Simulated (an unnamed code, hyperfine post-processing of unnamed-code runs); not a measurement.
# 31P NMR of paramagnetic NaFeP2O7, part 2 of 2

Wanted: contact shifts and dipolar anisotropies of 31P, 23Na and 17O in paramagnetic NaFeP2O7 at 298 K.

DFT, PBEsol+U, plane-wave PAW, default files, collinear spin, scalar-relativistic.

So far. Step 2 (All moments parallel): Spin density in the bc plane at fractional x = 0.266, with atoms of Fe and P and Na and O within 0.2 Å of it.

## 3. Reversing single moments

Above the ordering point the moments are not free: their couplings set the Weiss constant, which scales every shift. Reversing one ion measures these couplings, and shows at once how much of each shift that ion sends.

Input file input.yaml:

```yaml
crystal:
  lattice:
    - [4.9052346295, 0.0, 0.0]
    - [0.0, 8.2568380004, 0.0]
    - [-2.1087734285, 0.0, 6.8511858487]
  atoms:
    - { symbol: Fe, position: [0.281642519, 0.5008646081, 0.7649580685], spin: -4.0 }
    - { symbol: Fe, position: [0.718357481, 0.0008646081, 0.2350419315], spin: 4.0 }
    - { symbol: P, position: [0.7339403206, 0.7345791931, 0.6140695426] }
    - { symbol: P, position: [0.2660596794, 0.2345791931, 0.3859304574] }
    - { symbol: P, position: [0.8844985967, 0.3061130444, 0.9960561953] }
    - { symbol: P, position: [0.1155014033, 0.8061130444, 0.0039438047] }
    - { symbol: Na, position: [0.7248934541, 0.585429624, 0.2353306277] }
    - { symbol: Na, position: [0.2751065459, 0.085429624, 0.7646693723] }
    - { symbol: O, position: [0.0685660961, 0.353016056, 0.2195036368] }
    - { symbol: O, position: [0.9314339039, 0.853016056, 0.7804963632] }
    - { symbol: O, position: [0.0870975236, 0.0865091564, 0.4070833454] }
    - { symbol: O, position: [0.9129024764, 0.5865091564, 0.5929166546] }
    - { symbol: O, position: [0.9176798593, 0.8137267106, 0.1327769487] }
    - { symbol: O, position: [0.0823201407, 0.3137267106, 0.8672230513] }
    - { symbol: O, position: [0.7651962512, 0.1358683419, 0.0037067305] }
    - { symbol: O, position: [0.2348037488, 0.6358683419, 0.9962932695] }
    - { symbol: O, position: [0.6568616476, 0.4381155785, 0.9527503829] }
    - { symbol: O, position: [0.3431383524, 0.9381155785, 0.0472496171] }
    - { symbol: O, position: [0.6600050029, 0.8363137547, 0.4281107573] }
    - { symbol: O, position: [0.3399949971, 0.3363137547, 0.5718892427] }
    - { symbol: O, position: [0.528306641, 0.1892719324, 0.3255155931] }
    - { symbol: O, position: [0.471693359, 0.6892719324, 0.6744844069] }
magnetization:
  spin_polarized: true
kpoints:
  mp_grid: { grid: [5, 3, 4] }
scf:
  lower_state_search: "off"
  occupations: { method: fermi_dirac, width: 0.02 }
hamiltonian:
  xc: pbesol
  hubbard: [{ species: Fe, l: d, u_eff: 4 }]
output:
  efg:
    contact_densities: true
    quadrupole_moments_barn: { Na: 0.104, O: -0.02558 }
  forces: false
```

The run is started by

```
> dft run input.yaml --threads 4 --pin off --max-ram 16384MiB --backend cpu --events-out ev --progress --plain --runs-dir out
```

Output:

```text
[a pick of lines, long numbers rounded; other set-up, energy and force rows are left out]
[...]
atom   1  Fe V_zz =    +1.993060   η = 0.9722   by run symmetry: allowed
[...]
atom   2  Fe V_zz =    +1.992991   η = 0.9723   by run symmetry: allowed
[...]
atom   3  P  V_zz =    +4.812893   η = 0.2824   by run symmetry: allowed
[...]
atom   4  P  V_zz =    +4.812884   η = 0.2824   by run symmetry: allowed
[...]
atom   5  P  V_zz =    +5.605340   η = 0.2244   by run symmetry: allowed
[...]
atom   6  P  V_zz =    +5.605350   η = 0.2244   by run symmetry: allowed
[...]
atom   7  Na V_zz =    -0.904795   η = 0.8724   by run symmetry: allowed   C_q = -2.2753 MHz
[...]
atom   8  Na V_zz =    -0.904793   η = 0.8724   by run symmetry: allowed   C_q = -2.2753 MHz
[...]
atom   9  O  V_zz =   +12.369559   η = 0.5834   by run symmetry: allowed   C_q = -7.6508 MHz
[...]
atom  12  O  V_zz =    +9.217934   η = 0.5896   by run symmetry: allowed   C_q = -5.7015 MHz
[...]
atom  13  O  V_zz =    +9.454326   η = 0.2616   by run symmetry: allowed   C_q = -5.8477 MHz
[...]
atom  14  O  V_zz =    +9.454294   η = 0.2616   by run symmetry: allowed   C_q = -5.8477 MHz
[...]
atom  15  O  V_zz =    +9.112616   η = 0.4096   by run symmetry: allowed   C_q = -5.6364 MHz
[...]
atom  16  O  V_zz =    +9.112584   η = 0.4096   by run symmetry: allowed   C_q = -5.6363 MHz
[...]
atom  17  O  V_zz =    +9.707061   η = 0.3278   by run symmetry: allowed   C_q = -6.0040 MHz
[...]
atom  18  O  V_zz =    +9.707086   η = 0.3278   by run symmetry: allowed   C_q = -6.0040 MHz
[...]
atom  19  O  V_zz =   +10.335019   η = 0.2155   by run symmetry: allowed   C_q = -6.3924 MHz
[...]
atom  20  O  V_zz =   +10.334987   η = 0.2155   by run symmetry: allowed   C_q = -6.3924 MHz
[...]
atom  21  O  V_zz =    +9.778644   η = 0.1566   by run symmetry: allowed   C_q = -6.0483 MHz
[...]
atom  22  O  V_zz =    +9.778595   η = 0.1567   by run symmetry: allowed   C_q = -6.0483 MHz
[...]
Occupation matrices written to <dir>
```

The job ended after 86 s (4 threads of Arm Neoverse V1, shared host; peak memory 1.9 GiB).

The parallel state has -22668.1868 eV at zero smearing. Each flip reverses one ion with all its periodic images. It gives an energy and, by half the change of the contact field, the share of that set of ions in each shift at 298 K (ppm; atoms of one site can get unlike shares):

```csv
atom reversed,energy (eV),change (meV),P(1),P(2),Na,O(1),O(2),O(3),O(4)
Fe1,-22668.2231,-36.3,10200 / 11700,3620 / 11100,289 / 592,582 / 3400,568 / 27600,1110 / 26200,1500 / 26900
```

In mean-field theory Θ = ΔE (S + 1) / (6 S k_B): Θ = -98 K. Couplings between an ion and its own images are missing, and in this cell images lie no farther than 1.2 times the shortest distance between magnetic ions, so couplings that may matter are lost and this Θ is not relied on. Θ = 0 is used for the shifts.

## 4. Other levels of theory

Spin transfer to the ligands hangs on how far the functional delocalises the open shell, so other levels show how much the fields depend on it.

Contact fields (T) with all moments parallel; times on 4 threads of Arm Neoverse V1, shared host.

```
            level  moment (μB)  time  P(1)  P(2)     Na   O(1)  O(2)  O(3)
PBEsol +U Fe 4 eV        10.00  97 s  4.16  2.80  0.168  0.757  5.36  5.18
           PBEsol        10.00  66 s  4.84  3.26  0.213  0.919  6.20  5.95
PBEsol +U Fe 3 eV        10.00  89 s  4.31  2.89  0.178  0.791  5.57  5.37
```

## 5. From fields to shifts

The shift is δ = B · g μB (S + 1) / (3 k_B (T − Θ)) with g = 2; at 298 K and Θ = 0 K one tesla gives 5260 ppm. The anisotropy is a sum over point dipoles on the Fe ions, scaled alike; on atoms bound to Fe, spin in their own p shell adds an anisotropy that this leaves out.

```
site  nucleus  δ_iso (ppm)  with the calculated Θ  reduced anisotropy (ppm)  asymmetry
P(1)      31P        21900                  16500                     -1450       0.57
P(2)      31P        14700                  11100                     -1730       0.76
  Na     23Na          882                    663                     -1070       0.34
O(1)      17O         3980                   2990                      -572       0.88
O(2)      17O        28200                  21200                      5900       0.16
O(3)      17O        27300                  20500                      5250       0.18
O(4)      17O        28400                  21400                      5470       0.14
O(5)      17O        31600                  23800                      5680       0.15
O(6)      17O        36700                  27600                      5980       0.11
O(7)      17O        33200                  25000                      5670       0.08
```

The reduced anisotropy is δ_zz − δ_iso, with zz the principal value farthest from δ_iso. The Weiss constant adds its own doubt: exchange couplings from semilocal functionals with a U can miss even their sign, and a Θ lower by 100 K would lower every shift by 25 %.

31P MAS at 11.7 T (201.8 MHz), 20 kHz, 298 K; contact and dipolar shift alone, no orbital or quadrupolar part; the isotropic lines and the strongest sidebands, 30 of 67 lines. NMR lines, with heights relative to the strongest:

```
position (ppm)        label  intensity
       14304.2      P(2) -4         44
       14403.3      P(2) -3         41
       14601.4      P(2) -1         52
       14700.5  P(2) centre         58
       14799.6      P(2) +1         70
       14898.7      P(2) +2         75
       14997.8      P(2) +3         71
       15096.9      P(2) +4         59
       15196.0      P(2) +5         49
       15295.1      P(2) +6         46
       15394.1      P(2) +7         47
       15493.2      P(2) +8         43
       15790.5     P(2) +11         42
       15889.6     P(2) +12         45
       20802.6     P(1) -11         44
       21298.1      P(1) -6         48
       21496.2      P(1) -4         44
       21595.3      P(1) -3         54
       21694.4      P(1) -2         46
       21793.5      P(1) -1         49
       21892.6  P(1) centre         58
       21991.7      P(1) +1         71
       22090.8      P(1) +2         84
       22189.8      P(1) +3        100
       22288.9      P(1) +4         87
       22388.0      P(1) +5         73
       22487.1      P(1) +6         53
       22586.2      P(1) +7         60
       22685.3      P(1) +8         66
       22784.4      P(1) +9         59
```

23Na MAS at 11.7 T (131.8 MHz), 20 kHz, 298 K; contact and dipolar shift alone, no orbital or quadrupolar part; lines under 1.5 % of the strongest are left out. NMR lines, with heights relative to the strongest:

```csv
position (ppm),label,intensity
-332.0,Na -8,3.3
-180.3,Na -7,9.4
-28.6,Na -6,21
123.1,Na -5,36
274.7,Na -4,42
426.4,Na -3,32
578.1,Na -2,35
729.8,Na -1,45
881.5,Na centre,41
1033.2,Na +1,69
1184.9,Na +2,100
1336.6,Na +3,89
1488.3,Na +4,39
1640.0,Na +5,13
1791.7,Na +6,3.5
```

## 6. Summary of results

- spin of Fe: 2.50
- Weiss constant, mean field (rough, not used): -98 K
- 31P contact shift at 298 K, Θ = 0 K: 21900, 14700 ppm
- 23Na contact shift at 298 K, Θ = 0 K: 882 ppm
- 17O contact shift at 298 K, Θ = 0 K: 3980, 28200, 27300, 28400, 31600, 36700, 33200 ppm

In words: At 298 K the Fe moments shift 31P on P(1) by 21900 ppm, 31P on P(2) by 14700 ppm, 23Na on Na by 882 ppm, 17O on O(1) by 3980 ppm, 17O on O(2) by 28200 ppm and 17O on O(3) by 27300 ppm, scaled with a pure Curie law. No measured Weiss constant is at hand, and the one from single flips is too rough to scale with, so the shifts are given for a pure Curie law; each 30 K of Θ would move them by about 10 %. The calculated Θ of -98 K would multiply them by 0.75. Over the levels shown that keep the moment, the field at P(1) runs from 4.16 T (PBEsol +U Fe 4 eV) to 4.84 T (PBEsol). 1 further run of this session (trial settings, or flips that did not finish) is not shown. All this holds only well above the ordering temperature and the strongest exchange, neither of which is computed. The orbital (chemical) shift and the pseudocontact shift from g anisotropy are not included. For anions bound to the magnetic ion the point-dipole anisotropy lacks the spin in their own p orbitals, and their lines are broad and relax fast. The dipole sum is for a spherical crystallite; bulk susceptibility, which broadens real lines, and quadrupolar couplings are left out.

[Logs are printed without paths, hosts, clocks, repeated set-up lines and the standing remarks that a program may print on its own settings, such as how far it seeks lower states.]

[Hosts, paths, dates, database ids (printed as entryN), source tags and the programs' standing remarks are cut or masked in the printed files.]
